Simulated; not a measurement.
# Levels of theory for the phonons of Co3O4 (Fd-3m), part 4 of 4

Aim: how much do the phonons of Co3O4 (Fd-3m) hang on the functional and the potentials, and what does each cost?

DFT PBEsol+U, scalar-relativistic, plane waves, PAW; PAW set soft_1 (the session's first sound run).

So far, highest optical mode at the zone centre (no LO-TO term) (cm⁻¹): step 10 (phonons at this level, U eff Co: 3.32 eV, level PBEsol+U, PAW; PAW set soft 1) 696; step 12 (phonons at this level, level PBEsol, PAW; PAW set soft 1) 639.

The database entry behind the starting cell differs from later determinations by our own check (0.1 to 0.3 % short, probably kX units), so it need not match the best structure at ambient conditions.

In doubt: warnings of the run leave room for a lower electronic state (step 13), so energies may not be the lowest and differences between runs may mislead.

### 13. Relaxation at the next level, level LDA+U, PAW; PAW set soft 1, U eff Co: 3.32 eV

LDA is the simplest rung. It overbinds, so a smaller cell is to be expected. The cell is relaxed at this level first, starting from the base cell; the level goes from PBEsol+U, PAW; PAW set soft_1 to LDA+U, PAW; PAW set soft_1.

This step: DFT LDA+U, scalar-relativistic, plane waves, PAW; PAW set soft_1.

The input, input.yaml:

```yaml
crystal:
  lattice:
    - [0.0, 4.0232847703, 4.0232847703]
    - [4.0232847703, 0.0, 4.0232847703]
    - [4.0232847703, 4.0232847703, 0.0]
  atoms:
    - { symbol: Co, position: [0.625, 0.625, 0.625] }
    - { symbol: Co, position: [0.125, 0.625, 0.625] }
    - { symbol: Co, position: [0.625, 0.625, 0.125] }
    - { symbol: Co, position: [0.625, 0.125, 0.625] }
    - { symbol: Co, position: [0.0, 0.0, 0.0], spin: 2.6 }
    - { symbol: Co, position: [0.25, 0.25, 0.25], spin: 2.6 }
    - { symbol: O, position: [0.3889865967, 0.3889865967, 0.3889865967] }
    - { symbol: O, position: [0.41695979, 0.8610134033, 0.8610134033] }
    - { symbol: O, position: [0.3889865967, 0.3889865967, 0.83304021] }
    - { symbol: O, position: [0.8610134033, 0.41695979, 0.8610134033] }
    - { symbol: O, position: [0.83304021, 0.3889865967, 0.3889865967] }
    - { symbol: O, position: [0.8610134033, 0.8610134033, 0.8610134033] }
    - { symbol: O, position: [0.3889865967, 0.83304021, 0.3889865967] }
    - { symbol: O, position: [0.8610134033, 0.8610134033, 0.41695979] }
kpoints:
  mp_grid: { grid: [8, 8, 8] }
hamiltonian:
  xc: lda
  hubbard:
    sites: [{ species: Co, l: d, u_eff: 3.32 }]
    projectors: ortho-atomic
  pseudopotentials: { kind: paw, paw: { folder: soft_1 }, xc_functional: pbe }
scf:
  occupations: { method: gaussian, width: 0.02 }
output:
  forces: true
  stress: true
  eigenvalues: true
  populations: true
magnetization:
  spin_polarized: true
relax:
  adjacent_minimum: "off"
  f_tol: 0.001
  max_steps: 60
  cell: { stress_tol: 0.01 }
```

Started as:

```
$ dft run input.yaml --threads 16 --pin off --max-ram 61440MiB --backend cuda --events-out ev --progress --plain --runs-dir out --max-vram 78GiB
```

Numbers of over 12 decimals in the logs are rounded to 6 here.

The log of the run:

```text
[...]
Crystal: 14 atoms, lattice volume = 130.248 Å³
Basis set: ecut = 420 eV, 2637 PW (Γ)
Bands: 94, of which v1, the nominal top of the filled ones, is band 75 counted from 1 (74 counted from 0)
Symmetry: 48 space group operations
[...]
k-points: 29 of 512
[...]
Starting moments: Σ|m| = 5.2 μB on 2 of 14 sites
[...]
--- Löwdin populations: 14 sites ---
  site symbol       q [e]    m [muB]
     0     Co     15.8756     0.0612
     1     Co     15.8756     0.0612
     2     Co     15.8756     0.0612
     3     Co     15.8756     0.0612
     4     Co     15.7875     2.5419
     5     Co     15.7875     2.5419
     6      O      6.7824     0.0744
     7      O      6.7824     0.0744
     8      O      6.7824     0.0744
     9      O      6.7824     0.0744
    10      O      6.7824     0.0744
    11      O      6.7824     0.0744
    12      O      6.7824     0.0744
    13      O      6.7824     0.0744
  spilling = 0.004419 (of n_electrons = 150.000000)
[key lines of the parts left out:]
SCF converged after 8 iterations
```

It took 17 s on 1 × NVIDIA GB200 with 16 threads of Arm Neoverse V2, shared host; peak memory 1.4 GiB; 72 s of CPU time.

Step by step:

```tsv
step	energy less that of the first step (eV)	largest force component (eV/Å)	pressure (GPa)	volume (Å³)
1	0.0000	0.0641	-8.69	130.25
2	-0.1070	0.0375	-4.46	127.90
3	-0.1502	0.0010	0.27	125.54
4	-0.1496	0.0007	-0.01	125.67
5	-0.1302	0.0007	-0.26	125.67
6	-0.1309	0.0003	0.00	125.55
7	-0.1304	0.0002	-0.01	125.55
```

The log counts 2 steps on a newly chosen plane-wave basis, not all of them marked here; energy and pressure can jump at such steps.

Forces are held to the 48 operations that the run works with; a distortion that breaks them can't arise in this run.

```tsv
conventional cell, symmetrised	before	after	change
a (Å)	8.047	7.949	-1.2 %
b (Å)	8.047	7.949	-1.2 %
c (Å)	8.047	7.949	-1.2 %
volume (Å³/atom)	9.30	8.97	-3.6 %
```

This step gave:

```
magnetization          : 6 μB
absolute magnetization : 6.023 μB
pressure               : -0.007791 GPa
gap on the k-mesh      : 1.644 eV
volume per atom        : 8.968 Å³
gap by spin            : 1.950, 1.691 eV
direct gap on mesh     : 1.720 eV
```

The volume is 8.97 Å³/atom, -3.6 % against the base level.

### 14. Phonons at this level, U eff Co: 3.32 eV, level LDA+U, PAW; PAW set soft 1

Phonons at this level's own cell.

The input, input.yaml:

```yaml
crystal:
  lattice:
    - [0.0, 3.9742743991, 3.9742743991]
    - [3.9742743991, 0.0, 3.9742743991]
    - [3.9742743991, 3.9742743991, 0.0]
  atoms:
    - { symbol: Co, position: [0.625, 0.625, 0.625] }
    - { symbol: Co, position: [0.125, 0.625, 0.625] }
    - { symbol: Co, position: [0.625, 0.625, 0.125] }
    - { symbol: Co, position: [0.625, 0.125, 0.625] }
    - { symbol: Co, position: [0.0, 0.0, 0.0], spin: 2.54 }
    - { symbol: Co, position: [0.25, 0.25, 0.25], spin: 2.54 }
    - { symbol: O, position: [0.3887338581, 0.3887338581, 0.3887338581] }
    - { symbol: O, position: [0.4162015743, 0.8612661419, 0.8612661419] }
    - { symbol: O, position: [0.3887338581, 0.3887338581, 0.8337984257] }
    - { symbol: O, position: [0.8612661419, 0.4162015743, 0.8612661419] }
    - { symbol: O, position: [0.8337984257, 0.3887338581, 0.3887338581] }
    - { symbol: O, position: [0.8612661419, 0.8612661419, 0.8612661419] }
    - { symbol: O, position: [0.3887338581, 0.8337984257, 0.3887338581] }
    - { symbol: O, position: [0.8612661419, 0.8612661419, 0.4162015743] }
kpoints:
  mp_grid: { grid: [8, 8, 8] }
hamiltonian:
  xc: lda
  hubbard:
    sites: [{ species: Co, l: d, u_eff: 3.32 }]
    projectors: ortho-atomic
  pseudopotentials: { kind: paw, paw: { folder: soft_1 }, xc_functional: pbe }
scf:
  occupations: { method: gaussian, width: 0.02 }
  convergence: { dr2_threshold: 1.0e-10 }
output:
  eigenvalues: true
  populations: true
magnetization:
  spin_polarized: true
phonons:
  method: dfpt
  dielectric: true
  rigid_motions: translations
```

The log of the run:

```text
[...]
Crystal: 14 atoms, lattice volume = 125.546 Å³
Basis set: ecut = 420 eV, 2445 PW (Γ), exchange–correlation on 80×80×80 points (8 copies of the dense FFT grid, shifted against one another)
Bands: 94, of which v1, the nominal top of the filled ones, is band 75 counted from 1 (74 counted from 0)
Symmetry: 48 space group operations
[...]
k-points: 29 of 512
[...]
Starting moments: Σ|m| = 5.08 μB on 2 of 14 sites
[...]
--- Löwdin populations: 14 sites ---
  site symbol       q [e]    m [muB]
     0     Co     15.8756     0.0612
     1     Co     15.8756     0.0612
     2     Co     15.8756     0.0612
     3     Co     15.8756     0.0612
     4     Co     15.7875     2.5419
     5     Co     15.7875     2.5419
     6      O      6.7824     0.0744
     7      O      6.7824     0.0744
     8      O      6.7824     0.0744
     9      O      6.7824     0.0744
    10      O      6.7824     0.0744
    11      O      6.7824     0.0744
    12      O      6.7824     0.0744
    13      O      6.7824     0.0744
  spilling = 0.004419 (of n_electrons = 150.000000)
[key lines of the parts left out:]
SCF converged after 7 iterations
```

It took 2.7 min on 1 × NVIDIA GB200 with 16 threads; peak memory 10 GiB; 27 min of CPU time.

The highest optical mode at the zone centre (no LO-TO term) is 713.6 cm⁻¹, +17.6 cm⁻¹ against the base run, at a volume -3.6 % from the base. Acoustic zeros apart, the lowest mode solved is real, 203 cm⁻¹.

### 15. Side by side

Times are for 1 × NVIDIA GB200 with 16 threads of Arm Neoverse V2, shared host. The runs compared:

```tsv
no.	level	highest optical mode at the zone centre (no LO-TO term) (cm⁻¹)	volume per atom (Å³)	lowest optical zone-centre mode (cm⁻¹)	time	memory (GiB)
1	PBEsol+U, PAW; PAW set soft_1	696.0	9.303	198.1	2.8 min	11
2	PBEsol, PAW; PAW set soft_1	639.4	9.091	185.2	16 s	4.5
3	LDA+U, PAW; PAW set soft_1	713.6	8.968	203.1	2.7 min	10
```

### 16. The ladder

All rungs together, with their cost.

Cost is the CPU time of the rung's last relaxation and its phonon run, which differ in method or in what they compute, so the costs are not like for like, without the time of the graphics card. Ladder, by row:

```tsv
level	volume (Å³/atom)	gap on mesh (eV)	highest optical mode at Γ (cm⁻¹)	lowest solved mode, acoustic zeros apart (cm⁻¹)	highest frequency (cm⁻¹)	zero-point energy (eV/cell)	mean ε∞	core-minutes
PBEsol+U, PAW; PAW set soft_1	9.303	1.818	696	198.1	–	–	8.111	31.6
PBEsol, PAW; PAW set soft_1	9.091	0.13	639.4	185.2	–	–	–	2.5
LDA+U, PAW; PAW set soft_1	8.968	1.644	713.6	203.1	–	–	8.831	28.4
```

### 17. Summary of results

- highest optical mode at the zone centre (no LO-TO term), PBEsol+U, PAW; PAW set soft_1: 696 cm⁻¹
- highest optical mode at the zone centre (no LO-TO term), PBEsol, PAW; PAW set soft_1: 639 cm⁻¹
- highest optical mode at the zone centre (no LO-TO term), LDA+U, PAW; PAW set soft_1: 714 cm⁻¹

Across the rungs the highest optical mode at the zone centre (no LO-TO term) spans 639 cm⁻¹ (PBEsol, PAW; PAW set soft_1) to 714 cm⁻¹ (LDA+U, PAW; PAW set soft_1), a spread of 10.7 % of the base value, while the cell spans 8.97 (LDA+U, PAW; PAW set soft_1) to 9.30 Å³/atom (PBEsol+U, PAW; PAW set soft_1). The lowest optical mode at Γ spans 185 cm⁻¹ (PBEsol, PAW; PAW set soft_1) to 203 cm⁻¹ (LDA+U, PAW; PAW set soft_1). The magnetic start carried on was not the lowest tried: another (antiferromagnetic within the cell) ended 1.8 meV/atom lower in single points. The magnetic state is the one that the run reached from its starting moments; a lower one was not ruled out. The PAW files were made for PBE and serve the other functionals too. A phonon run warned that its eigensolver left some bands unconverged in a pass. These are harmonic frequencies at zero temperature: anharmonic shifts, linewidths and thermal expansion are left out.

[Logs are printed without paths, hosts, clocks, repeated set-up lines and the standing remarks that a program may print on its own settings, such as how far it seeks lower states.]

[Hosts, paths, dates, database ids (printed as entryN), source tags and the programs' standing remarks are cut or masked in the printed files.]
